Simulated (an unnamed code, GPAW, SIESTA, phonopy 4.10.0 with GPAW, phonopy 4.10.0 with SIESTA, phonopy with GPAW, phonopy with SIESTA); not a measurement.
## LiH (Fm-3m): zone-centre modes from displaced atoms

Aim: the zone-centre modes of LiH (Fm-3m) from the forces on displaced atoms, in more than one program.

Method: DFT PBE, scalar-relativistic, plane waves, PAW (first level), in the unnamed code.

Most raw output is cut from this account.

The database entry behind the starting cell differs from later determinations by our own check (the deuteride, about 0.2 % short), so it need not match the best structure at ambient conditions.

### Step 1. Set-up

The structure is cubic, space group Fm-3m (No. 225). The conventional cell has a = 4.074 Å, b = 4.074 Å, c = 4.074 Å, α = 90.00°, β = 90.00°, γ = 90.00°. Li has 6 H at 2.04 Å nearest. Nearest to H lie 6 Li at 2.04 Å. Farther neighbours are not listed.

### Step 2. A first look

A cheap run with smearing and empty bands tells whether the crystal has a gap, which sets the smearing width and the k meshes later on.

Contents of input.yaml:

```yaml
crystal:
  lattice:
    - [-2.03675, 0.0, 2.03675]
    - [0.0, 2.03675, 2.03675]
    - [-2.03675, 2.03675, 0.0]
  atoms:
    - { symbol: Li, position: [0.0, 0.0, 0.0] }
    - { symbol: H, position: [0.5, 0.5, 0.5] }
kpoints:
  mp_grid: { grid: [8, 8, 8] }
hamiltonian:
  xc: pbe
scf:
  occupations: { method: gaussian, width: 0.1 }
output:
  forces: true
  stress: true
  eigenvalues: true
```

Command:

```
dft run input.yaml --threads 2 --pin off --max-ram 5120MiB --backend cpu --events-out ev --progress --plain --runs-dir out
```

Wall time 0.26 s (2 threads of Intel Xeon Platinum 8488C (Sapphire Rapids), shared host); peak memory 0.3 GiB.

Numbers from this step:

```
pressure          : -1.651 GPa
gap on the k-mesh : 3.019 eV
volume per atom   : 8.449 Å³
```

A gap of 3.0 eV opens on this mesh, so the crystal is taken as an insulator; the start stands at -1.7 GPa.

### Step 3. Relaxing the cell and atoms

Harmonic phonons need atoms free of forces, and the cell at zero pressure is wanted, so the reference level first brings cell and atoms to rest.

input.yaml, the sections that differ from step 2:

```yaml
scf:
  occupations: { method: gaussian, width: 0.02 }
relax:
  adjacent_minimum: "off"
  f_tol: 0.005
  max_steps: 80
  cell: { stress_tol: 0.05 }
# crystal, kpoints, hamiltonian, output: as in step 2
```

The job ended after 0.84 s (2 threads; peak memory 0.33 GiB).

Step by step:

```
step  energy less that of the first step (eV)  largest force component (eV/Å)  pressure (GPa)  volume (Å³)
   1                                   0.0000                          0.0000           -1.65        16.90
   2                                  -0.0044                          0.0000           -0.42        16.28
   3                                  -0.0048                          0.0000            0.02        16.08
  4*                                  -0.0043                          0.0000            0.01        16.08
```

Relaxation steps marked * repeat the geometry before them on a plane-wave basis chosen anew for their cell, so energy and pressure can jump there.

Forces are held to the 48 operations that the run works with; a distortion that breaks them can't arise in this run.

```
conventional cell, symmetrised  before  after  change
                         a (Å)   4.074  4.007  -1.6 %
                         b (Å)   4.074  4.007  -1.6 %
                         c (Å)   4.074  4.007  -1.6 %
              volume (Å³/atom)    8.45   8.04  -4.8 %
```

The relaxed structure:

```cif
data_structure
_symmetry_space_group_name_H-M 'P 1'
_symmetry_Int_Tables_number 1
_cell_length_a 2.8333
_cell_length_b 2.8333
_cell_length_c 2.8333
_cell_angle_alpha 60.000
_cell_angle_beta 60.000
_cell_angle_gamma 60.000
_cell_volume 16.08
loop_
_atom_site_label
_atom_site_type_symbol
_atom_site_fract_x
_atom_site_fract_y
_atom_site_fract_z
_atom_site_occupancy
Li1 Li 0.00000 0.00000 0.00000 1
H2 H 0.50000 0.50000 0.50000 1
```

Numbers from this step:

- pressure: 0.009190 GPa
- gap on the k-mesh: 2.984 eV
- volume per atom: 8.041 Å³

### Step 4. Tight relaxation

Linear response wants forces and stress near zero, so the relaxation is tightened. Mesh or smearing change with it, which can move the cell a little.

input.yaml, the sections that differ from step 3:

```yaml
crystal:
  lattice:
    - [-2.0034511003, 0.0, 2.0034511003]
    - [0.0, 2.0034511003, 2.0034511003]
    - [-2.0034511003, 2.0034511003, 0.0]
  atoms:
    - { symbol: Li, position: [0.0, 0.0, 0.0] }
    - { symbol: H, position: [0.5, 0.5, 0.5] }
scf:
  occupations: { method: fixed }
relax:
  adjacent_minimum: "off"
  f_tol: 0.001
  max_steps: 60
  cell: { stress_tol: 0.01 }
# kpoints, hamiltonian, output: as in step 3
```

The job ended after 0.46 s (2 threads; peak memory 0.31 GiB).

Little changed from the start: no atom moved by 0.005 Å and no cell edge by 0.1 %.

Numbers from this step:

```yaml
pressure: 0.009186 GPa
```

The pressure is down to 0.009 GPa, small enough for phonons.

### Step 5. Linear response in the unnamed code

Linear response needs no supercell and no finite shift, so it serves as the reference. The response to a field is asked too, for the Born charges and infrared strengths.

input.yaml, the sections that differ from step 4:

```yaml
output:
  eigenvalues: true
phonons:
  method: dfpt
  dielectric: true
  rigid_motions: translations
# crystal, kpoints, hamiltonian, scf: as in step 4
# relax: removed
```

Wall time 3.2 s (2 threads); peak memory 0.37 GiB.

Numbers from this step:

| Quantity | Value |
| --- | --- |
| sum-rule residual before enforcement | 2.31e-5 eV/Å² |
| miss of the charge sum rule | 4.80e-4 e |
| estimated error of the dielectric tensor | 0.01530 |
| estimated error of the Born charges | 0.009939 e |
| highest optical zone-centre mode (no LO-TO term) | 584.6 cm⁻¹ |
| lowest optical zone-centre mode | 584.6 cm⁻¹ |
| mean high-frequency dielectric constant | 4.378 |
| largest Born charge in size (third of the trace) | 1.018 e |
| mean static dielectric constant | 14.92 |
| highest mode moved by the LO-TO term | 1079 cm⁻¹ |

No LO-TO term; unit eigenvectors of the mass-weighted matrix. The modes at Γ (shares of kinetic energy by element, %):

```
mode  frequency (cm⁻¹)  symmetry  Li %  H %
   1               0.0       T1u    87   13
   2               0.0       T1u    87   13
   3               0.0       T1u    87   13
   4             584.6       T1u    13   87
   5             584.6       T1u    13   87
   6             584.6       T1u    13   87
```

Displacements in mode 6 (584.6 cm⁻¹), the largest set to 1:
```
Li1  0.00  0.00 -0.15
H2   0.00  0.00  1.00
```

Transverse modes. Infrared lines, with heights relative to the strongest:

```
position (cm⁻¹)  label  IR intensity ((D/Å)²/amu), degenerate modes summed, relative
            585    T1u                                                           100
```

The lowest optical mode at Γ lies at 585 cm⁻¹.

### Step 6. Displaced cells, SIESTA PBE TZP

At the zone centre all cells move alike, so single atoms of the unit cell are moved, by 0.02 Å along the few directions that symmetry leaves unlike. Strictly confined atomic orbitals (TZP) keep the basis small; forces then carry an error of the basis and a ripple from the real-space grid.

This step: DFT PBE, numerical atomic orbitals (TZP), PseudoDojo norm-conserving pseudopotentials converted to PSML (SIESTA 5.4.2).

Contents of forces.py:

```python
import os
import numpy as np
from ase.io import read, write
from ase.units import Rydberg
from ase.calculators.siesta import Siesta
from ase.calculators.siesta.parameters import Species
from glob import glob

def calculator(label):
    return Siesta(label='siesta', directory=label, command='mpirun -n 2 siesta < PREFIX.fdf > PREFIX.out', xc='PBE', basis_set='TZP',
                  energy_shift=0.01 * Rydberg, mesh_cutoff=800 * Rydberg, spin='non-polarized', pseudo_path=os.path.abspath('pseudo'), symlink_pseudos=True,
                  species=[Species(symbol=e, basis_set='TZP', pseudopotential=e + '.psml') for e in ['Li', 'H']],
                  fdf_arguments={'kgrid.MonkhorstPack': ['8 0 0 0.0', '0 8 0 0.0', '0 0 8 0.0'], 'SCF.DM.Tolerance': 1e-6, 'MaxSCFIterations': 200, 'SCF.MustConverge': True,
                                 'ElectronicTemperature': '0.01 eV', 'SCF.Mixer.Weight': 0.2, 'SCF.Mixer.History': 8, 'Diag.ParallelOverK': True, 'PAO.Polarization.NonPerturbative': True,
                                 'Grid.CellSampling': ['0.5 0.5 0.0', '0.5 0.0 0.5', '0.0 0.5 0.5']})

forces = []
for name in sorted(glob('POSCAR-*')):
    atoms = read(name, format='vasp')
    atoms.calc = calculator(name.replace('POSCAR', 'disp'))
    forces.append(atoms.get_forces())
    print(name, 'energy', round(atoms.get_potential_energy(), 6), 'eV  largest force', round(float(abs(forces[-1]).max()), 5), 'eV/A', flush=True)
np.save('forces.npy', np.array(forces))
```

Contents of POSCAR:

```
Li H 
 1.0000000000000000
    -2.0034511003000000    0.0000000000000000    2.0034511003000000
     0.0000000000000000    2.0034511003000000    2.0034511003000000
    -2.0034511003000000    2.0034511003000000    0.0000000000000000
 Li  H  
   1   1
Direct
 -0.0000000000000000  0.0000000000000000 -0.0000000000000000
  0.5000000000000000  0.5000000000000000  0.5000000000000000
```

Contents of displace.py:

```python
import phonopy
from phonopy.interface.calculator import read_crystal_structure, write_supercells_with_displacements

cell, info = read_crystal_structure('POSCAR', interface_mode='vasp')
ph = phonopy.Phonopy(cell, supercell_matrix=[1, 1, 1], primitive_matrix='P')
ph.generate_displacements(distance=0.02)
write_supercells_with_displacements('vasp', ph.supercell, ph.supercells_with_displacements)
ph.save('phonopy_disp.yaml')
print(len(ph.supercells_with_displacements), 'displaced supercells of', len(ph.supercell), 'atoms')
```

Command:

```
python displace.py
python forces.py
```

Numbers from this step:

- net force left over, by displaced cell: 9.00e-5, 1.00e-5 eV/Å

The largest force component is 0.016 eV/Å.

### Step 7. Force constants by phonopy, SIESTA PBE TZP

Forces over shifts give the constants, symmetry fills in the rest, and the drift of the forces is removed so that the acoustic modes vanish at Γ.

Contents of phonons.py:

```python
import numpy as np
import phonopy

ph = phonopy.load('phonopy_disp.yaml', produce_fc=False, is_nac=False)
f = np.load('forces.npy')
ph.forces = f - f.mean(axis=1, keepdims=True)
ph.produce_force_constants()
ph.symmetrize_force_constants()
ph.run_qpoints([[0, 0, 0]])
print('THz', np.round(ph.qpoints.frequencies[0], 3))
ph.set_irreps([0, 0, 0], degeneracy_tolerance=0.05)
ph.show_irreps()
```

Command:

```
python phonons.py
```

Numbers from this step:

- highest optical zone-centre mode (no LO-TO term): 588.7 cm⁻¹
- lowest optical zone-centre mode: 588.7 cm⁻¹

No LO-TO term; unit eigenvectors of the mass-weighted matrix. Modes at Γ, with each element's share of the kinetic energy:

```
mode  frequency (cm⁻¹)  symmetry  Li %  H %
   1               0.0       T1u    87   13
   2               0.0       T1u    87   13
   3               0.0       T1u    87   13
   4             588.7       T1u    13   87
   5             588.7       T1u    13   87
   6             588.7       T1u    13   87
```

The highest optical mode goes from 585 cm⁻¹ in the first level to 589 cm⁻¹ in the same cell.

### Step 8. Side by side: unnamed-code PBE and SIESTA PBE TZP

Both runs label their modes, so like is set beside like.

The SIESTA run has an energy shift of 0.01 Ry.

Numbers from this step:

```yaml
root_mean_square_difference: 4.1 cm⁻¹
largest_difference: 4.1 cm⁻¹
```

Optical modes, paired by symmetry label. Frequencies side by side, by row:

```
q (reciprocal lattice)  mode  unnamed PBE (cm⁻¹)  SIESTA PBE TZP (cm⁻¹)
                 0 0 0     4              584.6                  588.7
                 0 0 0     5              584.6                  588.7
                 0 0 0     6              584.6                  588.7
```

The largest difference on the solved modes is 4.1 cm⁻¹, 0.70 % of the first level's highest frequency, on a mode that goes from 585 to 589 cm⁻¹.

### Step 9. Displaced cells, SIESTA PBE DZP

Strictly confined atomic orbitals (DZP) keep the basis small; forces then carry an error of the basis and a ripple from the real-space grid.

This step: DFT PBE, numerical atomic orbitals (DZP), PseudoDojo norm-conserving pseudopotentials converted to PSML (SIESTA 5.4.2).

forces.py, as its differences from that of step 6:

```diff
@@ -9,5 +9,5 @@
 def calculator(label):
-    return Siesta(label='siesta', directory=label, command='mpirun -n 2 siesta < PREFIX.fdf > PREFIX.out', xc='PBE', basis_set='TZP',
-                  energy_shift=0.01 * Rydberg, mesh_cutoff=800 * Rydberg, spin='non-polarized', pseudo_path=os.path.abspath('pseudo'), symlink_pseudos=True,
-                  species=[Species(symbol=e, basis_set='TZP', pseudopotential=e + '.psml') for e in ['Li', 'H']],
+    return Siesta(label='siesta', directory=label, command='mpirun -n 2 siesta < PREFIX.fdf > PREFIX.out', xc='PBE', basis_set='DZP',
+                  energy_shift=0.002 * Rydberg, mesh_cutoff=800 * Rydberg, spin='non-polarized', pseudo_path=os.path.abspath('pseudo'), symlink_pseudos=True,
+                  species=[Species(symbol=e, basis_set='DZP', pseudopotential=e + '.psml') for e in ['Li', 'H']],
                   fdf_arguments={'kgrid.MonkhorstPack': ['8 0 0 0.0', '0 8 0 0.0', '0 0 8 0.0'], 'SCF.DM.Tolerance': 1e-6, 'MaxSCFIterations': 200, 'SCF.MustConverge': True,
```

POSCAR is that of step 6.

displace.py is that of step 6.

Command:

```
python displace.py
python forces.py
```

Numbers from this step:

```yaml
net_force_left_over_by_displaced_cell: 4.00e-5, 3.00e-5 eV/Å
```

The largest force component is 0.016 eV/Å.

### Step 10. Force constants by phonopy, SIESTA PBE DZP

phonons.py is that of step 7.

Command:

```
python phonons.py
```

Worked out from the results:

```yaml
highest_optical_zone_centre_mode_no_lo_to_term: 594.6 cm⁻¹
lowest_optical_zone_centre_mode: 594.6 cm⁻¹
```

No LO-TO term; unit eigenvectors of the mass-weighted matrix. The modes at Γ (shares of kinetic energy by element, %):

```
mode  frequency (cm⁻¹)  symmetry  Li %  H %
   1               0.0       T1u    87   13
   2               0.0       T1u    87   13
   3               0.0       T1u    87   13
   4             594.6       T1u    13   87
   5             594.6       T1u    13   87
   6             594.6       T1u    13   87
```

The highest optical mode goes from 585 cm⁻¹ in the first level to 595 cm⁻¹ in the same cell.

### Step 11. Side by side: unnamed-code PBE and SIESTA PBE DZP

The SIESTA run has an energy shift of 0.002 Ry.

Numbers from this step:

| Quantity | Value |
| --- | --- |
| root-mean-square difference | 10 cm⁻¹ |
| largest difference | 10 cm⁻¹ |

Optical modes, paired by symmetry label. Frequencies side by side, by row:

```
q (reciprocal lattice)  mode  unnamed PBE (cm⁻¹)  SIESTA PBE DZP (cm⁻¹)
                 0 0 0     4              584.6                  594.6
                 0 0 0     5              584.6                  594.6
                 0 0 0     6              584.6                  594.6
```

The largest difference on the solved modes is 10.0 cm⁻¹, 1.7 % of the first level's highest frequency, on a mode that goes from 585 to 595 cm⁻¹.

### Step 12. Forces on displaced atoms, GPAW PBE szp(dzp)

Atomic orbitals (szp(dzp)) on a grid make a smaller and less complete basis than plane waves.

This step: DFT PBE, scalar-relativistic, numerical atomic orbitals (szp(dzp)), GPAW PAW setups (GPAW 26.7.0).

Contents of forces.py:

```python
import os
import numpy as np
from ase.io import read, write
from gpaw import GPAW, FermiDirac
from glob import glob
from ase.parallel import parprint, world

def calculator(label):
    return GPAW(mode='lcao', basis='szp(dzp)', h=0.14, xc='PBE', kpts={'size': (8, 8, 8), 'gamma': True},
                occupations=FermiDirac(0.01), convergence={'density': 1e-7}, maxiter=200, txt=label + '.txt')

forces = []
for name in sorted(glob('POSCAR-*')):
    atoms = read(name, format='vasp')
    atoms.calc = calculator(name.replace('POSCAR', 'disp'))
    forces.append(atoms.get_forces())
    parprint(name, 'energy', round(atoms.get_potential_energy(), 6), 'eV  largest force', round(float(abs(forces[-1]).max()), 5), 'eV/A', flush=True)
if world.rank == 0:
    np.save('forces.npy', np.array(forces))
```

POSCAR is that of step 9.

displace.py is that of step 9.

Command:

```
python displace.py
mpirun -n 2 gpaw python forces.py
```

Worked out from the results:

| Property | Result |
| --- | --- |
| net force left over, by displaced cell | 6.40e-4, 0.00256 eV/Å |

The largest force components lie between 0.022 and 0.024 eV/Å.

### Step 13. From forces to phonons, GPAW PBE szp(dzp)

phonons.py is that of step 10.

Command:

```
python phonons.py
```

Worked out from the results:

| Quantity | Value |
| --- | --- |
| highest optical zone-centre mode (no LO-TO term) | 698.5 cm⁻¹ |
| lowest optical zone-centre mode | 698.5 cm⁻¹ |

No LO-TO term; unit eigenvectors of the mass-weighted matrix. Modes at Γ, with each element's share of the kinetic energy:

```
mode  frequency (cm⁻¹)  symmetry  Li %  H %
   1               0.0       T1u    87   13
   2               0.0       T1u    87   13
   3               0.0       T1u    87   13
   4             698.5       T1u    13   87
   5             698.5       T1u    13   87
   6             698.5       T1u    13   87
```

The highest optical mode goes from 585 cm⁻¹ in the first level to 698 cm⁻¹ in the same cell.

### Step 14. The two compared: unnamed-code PBE and GPAW PBE szp(dzp)

Worked out from the results:

```
root-mean-square difference : 113.9 cm⁻¹
largest difference          : 113.9 cm⁻¹
```

Optical modes, paired by symmetry label. Frequencies side by side, by row:

```
q (reciprocal lattice)  mode  unnamed PBE (cm⁻¹)  GPAW PBE szp(dzp) (cm⁻¹)
                 0 0 0     4              584.6                     698.5
                 0 0 0     5              584.6                     698.5
                 0 0 0     6              584.6                     698.5
```

The largest difference on the solved modes is 113.9 cm⁻¹, 19 % of the first level's highest frequency, on a mode that goes from 585 to 698 cm⁻¹. With one functional a miss of this size is no scatter between programs: it points to the atomic-orbital basis or the pseudopotentials of the second run.

### Step 15. The ladder

Results are set side by side.

Optical modes at the zone centre, no LO-TO term. Levels:

```
            level  volume (Å³/atom)  highest (cm⁻¹)  median (cm⁻¹)  lowest optical (cm⁻¹)  imaginary modes  CPU time (s)
      unnamed PBE             8.041           584.6          584.6                  584.6                0           5.7
   SIESTA PBE TZP             8.041           588.7          588.7                  588.7                0             –
   SIESTA PBE DZP             8.041           594.6          594.6                  594.6                0             –
GPAW PBE szp(dzp)             8.041           698.5          698.5                  698.5                0             –
```

The highest mode spans 584.6 to 698.5 cm⁻¹ over the rows.

### Step 16. Results

```yaml
space_group_after_relaxation: Fm-3m
volume_per_atom: 8.04 Å³
gap_on_the_k_mesh: 2.98 eV
highest_and_lowest_optical_mode_dft_pbe: 585 and 585 cm⁻¹
highest_and_lowest_optical_mode_siesta_pbe_tzp: 589 and 589 cm⁻¹
highest_and_lowest_optical_mode_siesta_pbe_dzp: 595 and 595 cm⁻¹
highest_and_lowest_optical_mode_gpaw_pbe_szp_dzp: 698 and 698 cm⁻¹
highest_optical_zone_centre_mode_no_lo_to_term_first_level: 584.6 cm⁻¹
```

In words: With unnamed-code PBE the optical modes of LiH at the zone centre lie at 585 cm⁻¹, so it is stable at Γ. Without the LO-TO term the highest polar mode is the transverse one. In the first level's cell, SIESTA PBE TZP misses unnamed-code PBE by 0.70 %, and GPAW PBE szp(dzp), the farthest, misses it by 19 % of its highest frequency (root mean square). Of the further levels SIESTA PBE TZP and SIESTA PBE DZP stand closest, 1.0 % apart by the same measure. The unnamed code's log warns that its response is not converged in the k mesh. No row of the table has an imaginary mode at the zone centre; other wavevectors were not solved. No LO-TO term was added to the displaced-cell results, so polar modes near Γ lack their splitting. These are harmonic frequencies at zero temperature: anharmonic shifts and linewidths and thermal expansion are left out. The unnamed code's log warns that force constants on this k mesh are to be taken as unconverged.

[Host names and launcher messages were left out of these logs when they were recorded.]

[Logs are printed without paths, hosts, clocks, repeated set-up lines and the standing remarks that a program may print on its own settings, such as how far it seeks lower states.]

[Hosts, paths, dates, database ids (printed as entryN), source tags and the programs' standing remarks are cut or masked in the printed files.]
